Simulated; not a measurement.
## Rock-salt MnS, displaced supercell (64 atoms): a short ab initio trajectory

Wanted: a short trajectory of rock-salt MnS, displaced supercell (64 atoms) with its pair distributions.

Main program and level: unnamed code; Kohn-Sham DFT, LDA, PAW (set soft_2), plane waves.

Report form: the programs' logs are mostly left out.

The database entry behind the starting cell differs from later determinations by our own check (an axis about 0.2 % short against later determinations), so it need not match the best structure at ambient conditions.

**1. Set-up**

The cell holds 64 atoms: 32 Mn and 32 S. Its edges and angles: a = 10.314 Å, b = 10.314 Å, c = 10.418 Å, α = 90.0°, β = 90.0°, γ = 90.0°. It derives from MnS (rock-salt), repeated 2×2×2. Rock-salt MnS (a = 5.209 Å), 2 x 2 x 2 conventional cells, biaxial (x, y) strain -1 %; every coordinate displaced by a Gaussian of 0.03 Å.

Limits known from the start: Without a Hubbard term or exact exchange, open shells on Mn are likely too delocalised. Only the Γ point is sampled, in a cell whose shortest periodic width is 10 Å.

**2. Single point at the start**

The forces at the start show how far the geometry lies from a minimum of this functional.

input.yaml

```yaml
crystal:
  lattice:
    - [10.31382, 0.0, 0.0]
    - [0.0, 10.31382, 0.0]
    - [0.0, 0.0, 10.418]
  atoms:
    - { symbol: Mn, position: [0.00077, 0.99461, 0.00536], spin: -4.5 }
    - { symbol: S, position: [0.24968, 0.00621, 0.00059] }
    - { symbol: Mn, position: [0.99927, 0.24787, 0.24722], spin: 4.5 }
    - { symbol: S, position: [0.24772, 0.24884, 0.25022] }
    - { symbol: Mn, position: [0.25029, 0.99694, 0.25237], spin: -4.5 }
    - { symbol: S, position: [0.99458, 0.99988, 0.25019] }
    - { symbol: Mn, position: [0.25071, 0.25079, 0.00446], spin: -4.5 }
    - { symbol: S, position: [0.99823, 0.24947, 0.00605] }
[... 52 atom lines left out ...]
    - { symbol: Mn, position: [0.745, 0.50231, 0.74762], spin: -4.5 }
    - { symbol: S, position: [0.50175, 0.50019, 0.75293] }
    - { symbol: Mn, position: [0.74372, 0.74796, 0.50246], spin: -4.5 }
    - { symbol: S, position: [0.49967, 0.75087, 0.50304] }
magnetization:
  spin_polarized: true
kpoints:
  mp_grid: { grid: [1, 1, 1] }
hamiltonian:
  xc: lda
scf:
  occupations: { method: fermi_dirac, width: 0.025 }
  lower_state_search: "off"
output:
  forces: true
```

Command:

```sh
$ dft run input.yaml --threads 4 --pin off --max-ram 8192MiB --backend cpu --events-out ev --progress --plain --runs-dir out
```

It took 60 s on 4 threads of Arm Neoverse V2, shared host; peak memory 2.8 GiB; 4 min of CPU time.

Read from the output:

* free energy: -150762.1931 eV
* free energy per atom: -2355.6593 eV/atom
* SCF cycles: 23
* r.m.s. force component: 0.1392 eV/Å
* longest force: 0.4634 eV/Å
* Fermi energy: 10.28 eV
* total moment: -9.713 μB
* absolute moment: 135.5 μB

The r.m.s. force component of 0.14 eV/Å sets the starting point.

Length of the force by element:

| element | coordination | atoms | mean length of the force (eV/Å) | spread | least | most |
| --- | --- | --- | --- | --- | --- | --- |
| Mn | all | 32 | 0.185 | 0.0902 | 0.036 | 0.404 |
| S | all | 32 | 0.252 | 0.102 | 0.086 | 0.463 |

**3. Dynamics started at 400 K**

Without a thermostat the total energy must stay constant, which tests forces and time step. The time step is 2.0 fs.

Changes to input.yaml since step 2:

```diff
@@ -18 +18,8 @@
   forces: true
+md:
+  timestep: 2.0
+  n_steps: 48
+  ensemble: nve
+  temperature: 400
+  initial_velocities: maxwell_boltzmann
+  seed: 1005
```

Elapsed: 30 min, on 4 threads; peak memory 2.9 GiB; 2 h of CPU time.

The program notes that it switched symmetry off.

The trajectory, sampled:

```csv
time (fs),T (K),potential (meV/atom),conserved (meV/atom)
0.0,400,0.0,0.00
6.0,390,1.2,0.00
12.0,364,4.6,0.00
20.0,309,11.6,0.01
26.0,263,17.4,0.02
32.0,221,22.9,0.02
38.0,188,27.0,0.03
44.0,170,29.3,0.03
52.0,166,29.8,0.02
58.0,173,28.9,0.02
64.0,184,27.5,0.02
70.0,195,26.1,0.01
76.0,202,25.2,0.01
84.0,207,24.6,0.02
90.0,208,24.4,0.02
96.0,210,24.2,0.02
```

Mean square displacement from the first frame to the last: Mn 0.067 Å², S 0.038 Å².

Mean square displacement against time lag:

| time lag (fs) | Mn (Å²) | S (Å²) |
| --- | --- | --- |
| 2.0 | 4.7e-5 | 6.5e-5 |
| 4.0 | 1.9e-4 | 2.6e-4 |
| 6.0 | 4.2e-4 | 5.7e-4 |
| 8.0 | 7.3e-4 | 0.00101 |
| 10.0 | 0.00114 | 0.00156 |
| 12.0 | 0.00163 | 0.00221 |
| 14.0 | 0.00220 | 0.00297 |
| 16.0 | 0.00285 | 0.00381 |
| 18.0 | 0.00357 | 0.00474 |
| 20.0 | 0.00436 | 0.00574 |
| 22.0 | 0.00523 | 0.00681 |
| 24.0 | 0.00616 | 0.00794 |
| 26.0 | 0.00715 | 0.00911 |
| 28.0 | 0.00820 | 0.0103 |
| 30.0 | 0.00931 | 0.0116 |
| 32.0 | 0.0105 | 0.0128 |
| 34.0 | 0.0117 | 0.0141 |
| 36.0 | 0.0129 | 0.0154 |
| 38.0 | 0.0143 | 0.0166 |
| 40.0 | 0.0156 | 0.0179 |
| 42.0 | 0.0170 | 0.0191 |
| 44.0 | 0.0184 | 0.0203 |
| 46.0 | 0.0199 | 0.0215 |
| 48.0 | 0.0214 | 0.0226 |

Over the second half of 96 fs the temperature averages 192 K, rising from about 168 to 209 K (means over the first and last quarter of that half). The conserved energy stays within 0.029 meV/atom, peak to peak. From first frame to last Mn has the largest mean square displacement, 0.067 Å² at the end; the farthest move is 0.45 Å. The mean temperature of 192 K lies well off the 400 K of the input: without a thermostat, part of the starting kinetic energy flows into potential energy (about half from a start near a minimum). The run spans 0.10 ps, too short for its means to be equilibrium values.

**4. Structure statistics late in the run**

The g(r) is a mean over the second half; what follows it is taken at the last frame.

Bonds before and after, by the cutoffs listed below:

```
pair  bonds before  bonds after  mean before (Å)  mean after (Å)  spread before (Å)  spread after (Å)
Mn-S           192          192            2.588           2.597              0.046             0.150
```

Density 4.17 g/cm³, 17.32 Å³ an atom.

Mean of 14 frames. g(r), total and by pair (bins of 0.2 Å):

```
r (Å)  total  Mn-Mn  Mn-S   S-S
 2.20   0.03   0.00  0.07  0.00
 2.40   1.78   0.00  3.56  0.00
 2.60   3.41   0.00  6.82  0.00
 2.80   0.79   0.00  1.58  0.00
 3.00   0.19   0.04  0.35  0.00
 3.20   0.08   0.33  0.00  0.00
 3.40   0.82   2.09  0.00  1.19
 3.60   2.97   5.14  0.00  6.75
 3.80   1.90   3.57  0.00  4.05
 4.00   0.44   1.18  0.10  0.37
 4.20   0.38   0.03  0.75  0.00
 4.40   1.04   0.00  2.09  0.00
 4.60   1.07   0.00  2.15  0.00
 4.80   0.25   0.12  0.39  0.09
 5.00   0.51   1.07  0.02  0.91
 5.20   0.69   1.24  0.01  1.49
 5.40   0.51   0.63  0.43  0.55
 5.60   1.34   0.03  2.63  0.05
 5.80   2.32   0.16  4.55  0.01
 6.00   1.29   0.88  1.97  0.35
 6.20   1.48   2.46  0.28  2.90
 6.40   1.81   3.10  0.01  4.11
 6.60   0.57   1.45  0.00  0.82
 6.80   0.06   0.18  0.00  0.06
 7.00   0.16   0.40  0.00  0.24
 7.20   0.55   1.06  0.01  1.14
 7.40   0.86   1.10  0.48  1.38
 7.60   1.15   0.49  1.90  0.32
```

Bonds by pair of elements; cutoffs follow the first minimum of g(r), held within bounds set by covalent radii, and pairs that aren't listed don't count as bonded:

```
pair A-B  cutoff (Å)  bonds  mean length (Å)  spread (Å)  shortest (Å)  B about A  A about B
    Mn-S        3.25    192             2.60        0.15          2.31          6          6
```

How many atoms have how many bonded neighbours:

| element | mean | 6 |
| --- | --- | --- |
| Mn | 6 | 32 |
| S | 6 | 32 |

Bond angles, per cent of each kind in bins of 5°:

```
angle (°)  Mn-S-Mn  S-Mn-S
    75–80      2.1     1.5
    80–85     10.8    11.3
    85–90     27.7    29.0
    90–95     27.1    26.0
   95–100      9.6    10.4
  100–105      2.5     1.9
  105–110      0.2     0.0
  110–115      0.0     0.0
  115–120      0.0     0.0
  120–125      0.0     0.0
  125–130      0.0     0.0
  130–135      0.0     0.0
  135–140      0.0     0.0
  140–145      0.0     0.0
  145–150      0.0     0.0
  150–155      0.0     0.0
  155–160      0.0     0.2
  160–165      1.2     1.2
  165–170      3.3     5.0
  170–175      8.8     7.1
  175–180      6.7     6.5
```

Bond angles (no mean is given where the spread exceeds 20°):

```csv
angle,count,mean (°),spread (°)
Mn-S-Mn,480,-,-
S-Mn-S,480,-,-
```

First main peaks of g(r), for some of the pairs, lie near 3.63 Å (Mn-Mn), 2.57 Å (Mn-S) and 3.64 Å (S-S). With the cutoffs above, all Mn atoms have 6 and all S atoms have 6 bonded neighbours.

**5. Single point at the last frame**

The last frame is solved once more, with the analyses that the dynamics left out.

input.yaml

```yaml
crystal:
  lattice:
    - [10.31382, 0.0, 0.0]
    - [0.0, 10.31382, 0.0]
    - [0.0, 0.0, 10.418]
  atoms:
    - { symbol: Mn, position: [0.99658, 0.00632, 0.01868], spin: -4.5 }
    - { symbol: S, position: [0.22455, 0.98758, 0.00816] }
    - { symbol: Mn, position: [0.00614, 0.24371, 0.25852], spin: 4.5 }
    - { symbol: S, position: [0.23818, 0.25431, 0.25826] }
    [... 54 atom lines left out ...]
    - { symbol: Mn, position: [0.5204, 0.74668, 0.74524], spin: 4.5 }
    - { symbol: S, position: [0.75035, 0.75163, 0.74092] }
    - { symbol: Mn, position: [0.75407, 0.50986, 0.74952], spin: -4.5 }
    - { symbol: S, position: [0.50943, 0.51032, 0.74452] }
    - { symbol: Mn, position: [0.7774, 0.77568, 0.49893], spin: -4.5 }
    - { symbol: S, position: [0.50968, 0.77204, 0.51873] }
magnetization:
  spin_polarized: true
kpoints:
  mp_grid: { grid: [1, 1, 1] }
hamiltonian:
  xc: lda
scf:
  occupations: { method: fermi_dirac, width: 0.025 }
  lower_state_search: "off"
output:
  forces: true
  stress: true
  populations: true
  dos:
    method: { smearing: { sigma: 0.1 } }
    de: 0.1
    projected: { site_lists: { Mn: [Mn], S: [S] } }
  eigenvalues: true
  write_density: true
  write_potential: true
  volumetric_format: npy
  elf: true
```

The job ended after 81 s (4 threads; peak memory 2.8 GiB).

The run gave:

* free energy: -150760.6448 eV
* free energy per atom: -2355.6351 eV/atom
* SCF cycles: 25
* pressure: -11.52 GPa
* r.m.s. force component: 0.2712 eV/Å
* longest force: 1.116 eV/Å
* Fermi energy: 10.27 eV
* levels partly filled by over 2 per cent: 5
* total moment: -9.813 μB
* absolute moment: 134 μB
* spilling of the projection: 0.006961

Length of the force by element:

| element | coordination | atoms | mean length of the force (eV/Å) | spread | least | most |
| --- | --- | --- | --- | --- | --- | --- |
| Mn | all | 32 | 0.347 | 0.168 | 0.119 | 0.846 |
| S | all | 32 | 0.478 | 0.253 | 0.115 | 1.12 |

Löwdin charges by element (they lack the spilled electrons, 0.073 e an atom on average):

```
element  coordination  atoms  mean charge (e)  spread   least    most
     Mn           all     32            0.858  0.0282   0.781   0.912
      S           all     32           -0.711  0.0315  -0.786  -0.651
```

Magnetic moments by element:

```
element  coordination  atoms  mean moment (μB)  spread   least    most
     Mn           all     32            -0.280    3.75   -3.97    3.96
      S           all     32           -0.0075  0.0243  -0.074  0.0345
```

States in the cell by windows of 1 eV, zero at the Fermi level; the larger projections on atomic orbitals stand beside the total:

```csv
from (eV),to (eV),total up,total down,Mn d,S p,Mn s
-10,-8,0.0,0.0,0.0,0.0,0.0
-8,-7,0.5,0.8,0.1,0.9,0.3
-7,-6,8.2,8.9,2.4,11.4,2.9
-6,-5,25.1,26.2,9.6,36.8,3.3
-5,-4,31.9,32.6,22.5,39.0,1.6
-4,-3,28.2,28.7,26.1,29.6,0.3
-3,-2,40.9,45.0,68.2,15.2,0.9
-2,-1,23.9,25.6,30.6,16.1,1.4
-1,0,12.2,12.8,16.5,6.2,0.9
0,1,40.6,34.4,64.3,5.0,2.2
1,2,31.6,30.1,48.5,4.7,5.5
2,3,17.0,14.9,18.7,8.2,2.0
3,4,4.1,4.7,1.0,0.6,0.6
4,5,18.8,19.3,2.4,3.7,7.2
```

Between -26 and -10 eV lie 64 more states.

The stored curve holds about 416 of the 672 electrons; the rest, give or take the few that broadening carries across the Fermi level, lie in deeper levels below its range.

The levels nearest the highest filled one (over half full), pooled over k-points and spins:

| level less the highest filled one (eV) | occupation |
| --- | --- |
| -0.305 | 1 |
| -0.214 | 1 |
| -0.146 | 1 |
| -0.106 | 0.998 |
| -0.0242 | 0.95 |
| 0 | 0.878 |
| 0.101 | 0.113 |
| 0.138 | 0.028 |
| 0.142 | 0.024 |
| 0.185 | 0.004 |
| 0.189 | 0.004 |
| 0.231 | 0.001 |

Spin density in the ac plane at fractional y = 0.244, with atoms of Mn and S within 0.2 Å of it.

Ten even steps from '0' (-5.7 e/Å³) to '9' (6.3 e/Å³), each cell a mean:
```
44444431244444444444422344444
44444444444444444444444444444
44444444444444444444444444444
44444444444444444444444444444
44444444444444344444444444444
03444444444442014444444444431
03444444444443124444444444431
44444444444444444444444444444
44444444444444444444444444444
44444444444444444444444444444
44444444444444444444566544444
44444431344444444444589654444
44444420244444444444567544444
44444443444444444444455444444
44444444444444444444444444444
44444444444444444444444444444
65544444444456654444444444455
97544444444458965444444444457
76544444444456754444444444456
44444444444445544444444444444
44444444444444444444444444444
44444444444444444444444444444
44444443444444444444433444444
44444430144444444444300344444
```
Columns run along a (10.3 Å), rows up along c (10.4 Å). Atoms in or near the plane, at fractional coordinates: Mn at (0.01, 0.26), S at (0.24, 0.26), Mn at (0.26, 0.00), S at (0.00, 0.01), Mn at (0.00, 0.74), S at (0.25, 0.75), Mn at (0.25, 0.48), S at (0.01, 0.50), Mn at (0.48, 0.26), S at (0.76, 0.25), Mn at (0.75, 0.01), S at (0.51, 0.00), Mn at (0.49, 0.75), S at (0.74, 0.75) and more.

Valence density in the ac plane at fractional y = 0.244, with atoms of Mn and S within 0.2 Å of it. It is the smooth field of the valence electrons, not physical close to the nuclei.

Ten steps, logarithmic in the rise over the least value, from '_' (0 e/Å³) to '@' (23 e/Å³), each cell a mean:
```
----::....--**%%%%++....::--------::....++##%%++::..::----
::::..____..--====::____..::----::..____..----::____....::
..__________......________........________....__________..
..________..::::::..______..::..______..::::::..________..
++--..__..::------::....::++**++--....::--------..____::++
@@##--..::----..----::..==%%@@%%++....----::::--::..::++%%
@@##--....----------::..--##%%##==....::--------::..::++%%
++==..____..::--::::..__..--====..____..::----::..____--++
::..________......________........______........______....
::::..__________________..::::::::..____..::::..______..::
----::..__..--==--..__..::--------::....==####**::....::--
..----::..--##%%##--....----..::--::..::**@@@@%%--..::----
------::..==%%@@%%==....::--------::....==##%%**::....----
----::....::++**++::____..::--::::..____..----::____..::::
......____..::::....______......__________....__________..
--::..__..::::::::..____..::::..________..::::....____..::
##**--..::--------::....==####++..____..::------::....--**
@@%%==::::--::::----..::**@@@@##--____::----::----....++%%
%%**--..::--------::..::++%%%%**::____::--------::....--##
--::..__..::::::::..____..----::______..::----::..____..::
....________......________......________....::..________..
::::..______......______..::::::....____..::--..____....::
----::..__..==**++--....::--------::....==####++....::----
..----....--##@@%%++....::--::::--::..::**@@@@##--..::--::
```
Columns run along a (10.3 Å), rows up along c (10.4 Å). Atoms in or near the plane, at fractional coordinates: Mn at (0.01, 0.26), S at (0.24, 0.26), Mn at (0.26, 0.00), S at (0.00, 0.01), Mn at (0.00, 0.74), S at (0.25, 0.75), Mn at (0.25, 0.48), S at (0.01, 0.50), Mn at (0.48, 0.26), S at (0.76, 0.25), Mn at (0.75, 0.01), S at (0.51, 0.00), Mn at (0.49, 0.75), S at (0.74, 0.75) and more.

Mean Löwdin charges: Mn +0.86, S -0.71 e (they miss 0.70 % of the electrons, so they add up to more than the cell's charge). The cell holds a total moment of -9.81 μB, from site moments of up to 4.0 μB that point both ways; no search proves this magnetic order the lowest. Within 0.4 eV of the Fermi level the largest share is Mn d (80 % of the projected weight).

The surroundings of S2, which bears the longest force, nearest first, numbered as they follow in the input and with coordinates relative to it.

| atom | x | y | z | distance (Å) | bonds | Löwdin charge (e) | moment (μB) | Fx | Fy | Fz (eV/Å) |
| --- | --- | --- | --- | --- | --- | --- | --- | --- | --- | --- |
| S2 | 0.00 | 0.00 | 0.00 | 0.00 | 6 | -0.70 | -0.03 | 1.08 | 0.04 | -0.27 |
| Mn1 | -2.35 | 0.19 | 0.11 | 2.36 | 6 | 0.87 | -3.77 | -0.59 | -0.13 | -0.10 |
| Mn5 | 0.05 | -0.11 | 2.37 | 2.37 | 6 | 0.84 | -3.66 | 0.24 | 0.49 | 0.65 |
| Mn23 | 0.18 | -2.51 | -0.04 | 2.52 | 6 | 0.86 | -3.80 | -0.06 | 0.23 | -0.10 |
| Mn33 | 2.55 | -0.13 | -0.03 | 2.56 | 6 | 0.86 | 3.75 | -0.09 | 0.48 | -0.14 |
| Mn7 | 0.35 | 2.82 | -0.13 | 2.85 | 6 | 0.91 | -3.97 | -0.09 | -0.09 | -0.04 |
| Mn13 | 0.25 | 0.19 | -3.05 | 3.06 | 6 | 0.87 | -3.79 | -0.11 | -0.15 | 0.14 |
| S24 | -2.43 | -2.44 | -0.21 | 3.45 | 6 | -0.72 | -0.04 | 0.30 | -0.28 | -0.05 |
| S6 | -2.38 | -0.08 | 2.60 | 3.52 | 6 | -0.67 | 0.00 | 0.03 | 0.12 | -0.01 |
| S38 | 2.59 | 0.16 | 2.41 | 3.55 | 6 | -0.72 | 0.01 | 0.48 | -0.25 | 0.14 |
| S8 | -2.31 | 2.72 | 0.03 | 3.57 | 6 | -0.75 | -0.04 | -0.02 | 0.10 | -0.17 |
| S20 | 0.24 | -2.40 | 2.71 | 3.63 | 6 | -0.65 | -0.03 | 0.14 | -0.87 | -0.31 |
| S28 | 0.42 | -2.24 | -2.83 | 3.63 | 6 | -0.70 | -0.01 | -0.20 | -0.68 | 0.57 |
| S14 | -2.32 | 0.15 | -2.82 | 3.66 | 6 | -0.75 | 0.01 | 0.19 | 0.17 | 0.04 |

The column of bonds counts only the pairs Mn-S within 3.25 Å; other neighbours, such as metal atoms beside each other in a compound, aren't counted, and periodic images can show an atom twice.

**6. What came out**

| Item | Value |
| --- | --- |
| mean temperature, second half | 191.8 K |
| temperature swing, second half | 16.22 K |
| slope of the conserved energy against time, by least squares | 0.1225 meV/atom/ps |
| free energy per atom | -2355.6351 eV/atom |
| density | 4.171 g/cm³ |
| pressure | -11.52 GPa |
| r.m.s. force component | 0.2712 eV/Å |
| wall time of the 3 DFT runs | 33 min |

In words: Over the second half of 96 fs the temperature averages 192 K, rising from about 168 to 209 K (means over the first and last quarter of that half). The conserved energy stays within 0.029 meV/atom, peak to peak. The mean temperature of 192 K lies well off the 400 K of the input: without a thermostat, part of the starting kinetic energy flows into potential energy (about half from a start near a minimum). The run spans 0.10 ps, too short for its means to be equilibrium values. With the cutoffs above, all Mn atoms have 6 and all S atoms have 6 bonded neighbours. 5 levels are partly filled, by over 2 % (at Γ alone): at this level the cell shows no clear gap. The cell holds a total moment of -9.81 μB, from site moments of up to 4.0 μB that point both ways; no search proves this magnetic order the lowest.

What to keep in mind: In the spin-polarised runs the search for a state of lower energy was switched off. The run was spin polarised, started with 15 moments up and 17 down in a pattern of our own, ending at -9.8 μB in the cell; that starting order needn't be the real material's, and it bears on forces, charges and levels. The pressure of -12 GPa is that of one thermal frame at a volume set beforehand, without the kinetic term.

[Logs are printed without paths, hosts, clocks, repeated set-up lines and the standing remarks that a program may print on its own settings, such as how far it seeks lower states.]

[Hosts, paths, dates, database ids (printed as entryN), source tags and the programs' standing remarks are cut or masked in the printed files.]
